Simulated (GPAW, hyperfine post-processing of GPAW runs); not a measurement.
# Reading the 1H spectrum of Ni(OH)2

Calculated values: DFT, revPBE+U, plane-wave PAW, GPAW setups, collinear spin, scalar-relativistic (GPAW), contact and point-dipole shifts scaled to 298 K with Θ = 0 K (a pure Curie law); spin-only moments, above the ordering temperature.

```xyz
10
Lattice="-5.4602 3.1534 0.0000 -2.7301 -1.5767 0.0000 -0.0470 0.0000 4.6628" Properties=species:S:1:pos:R:3 pbc="T T T"
Ni   -2.7301    1.3525    0.0000
Ni   -5.4602    2.9292    0.0000
O    -1.8250   -0.2189    1.0272
O    -4.5550    1.3578    1.0272
O    -3.6822   -0.2189    3.6356
O    -6.4123    1.3578    3.6356
H    -1.8345   -0.1681    1.9982
H    -4.5646    1.4085    1.9982
H    -3.6727   -0.1681    2.6646
H    -6.4027    1.4085    2.6646
```

1H MAS at 11.7 T (498.2 MHz), 40 kHz, 298 K; contact and dipolar shift alone, no orbital or quadrupolar part; lines under 1.5 % of the strongest are left out. Lines of the NMR spectrum (strongest = 100):

| position (ppm) | intensity |
| --- | --- |
| -586.1 | 1.5 |
| -505.8 | 5.2 |
| -425.5 | 20 |
| -345.2 | 67 |
| -265.0 | 100 |
| -184.7 | 69 |
| -104.4 | 48 |
| -24.1 | 16 |
| 56.2 | 31 |
| 136.5 | 41 |
| 216.8 | 23 |
| 297.1 | 22 |
| 377.4 | 34 |
| 457.7 | 13 |
| 538.0 | 24 |
| 618.3 | 26 |
| 698.6 | 26 |
| 778.9 | 18 |
| 859.2 | 10 |
| 939.5 | 4.4 |
| 1019.8 | 1.7 |

Q: Find the isotropic shifts among the lines and assign them to the H sites.

Sidebands are spaced by 80 ppm (the spinning rate over the resonance of 498.2 MHz). An isotropic line need not be the tallest: it is the area-weighted centre of its own family of sidebands, and the one that stays put when the rate is changed. Isotropic shifts: 56 ppm for atom 7 and the 3 atoms equivalent to it (3 Ni through links of 117 to 122° (3)), reduced anisotropy 851 ppm.

Measured cost: 2.9 min on 4 MPI ranks of Arm Neoverse V1, shared host (GPAW, SCF, revPBE+U, spin-polarised, NiH2O2, 10 atoms, k-mesh 4×7×4, cutoff 500 eV).

[Logs are printed without paths, hosts, clocks, repeated set-up lines and the standing remarks that a program may print on its own settings, such as how far it seeks lower states.]

[Hosts, paths, dates, database ids (printed as entryN), source tags and the programs' standing remarks are cut or masked in the printed files.]
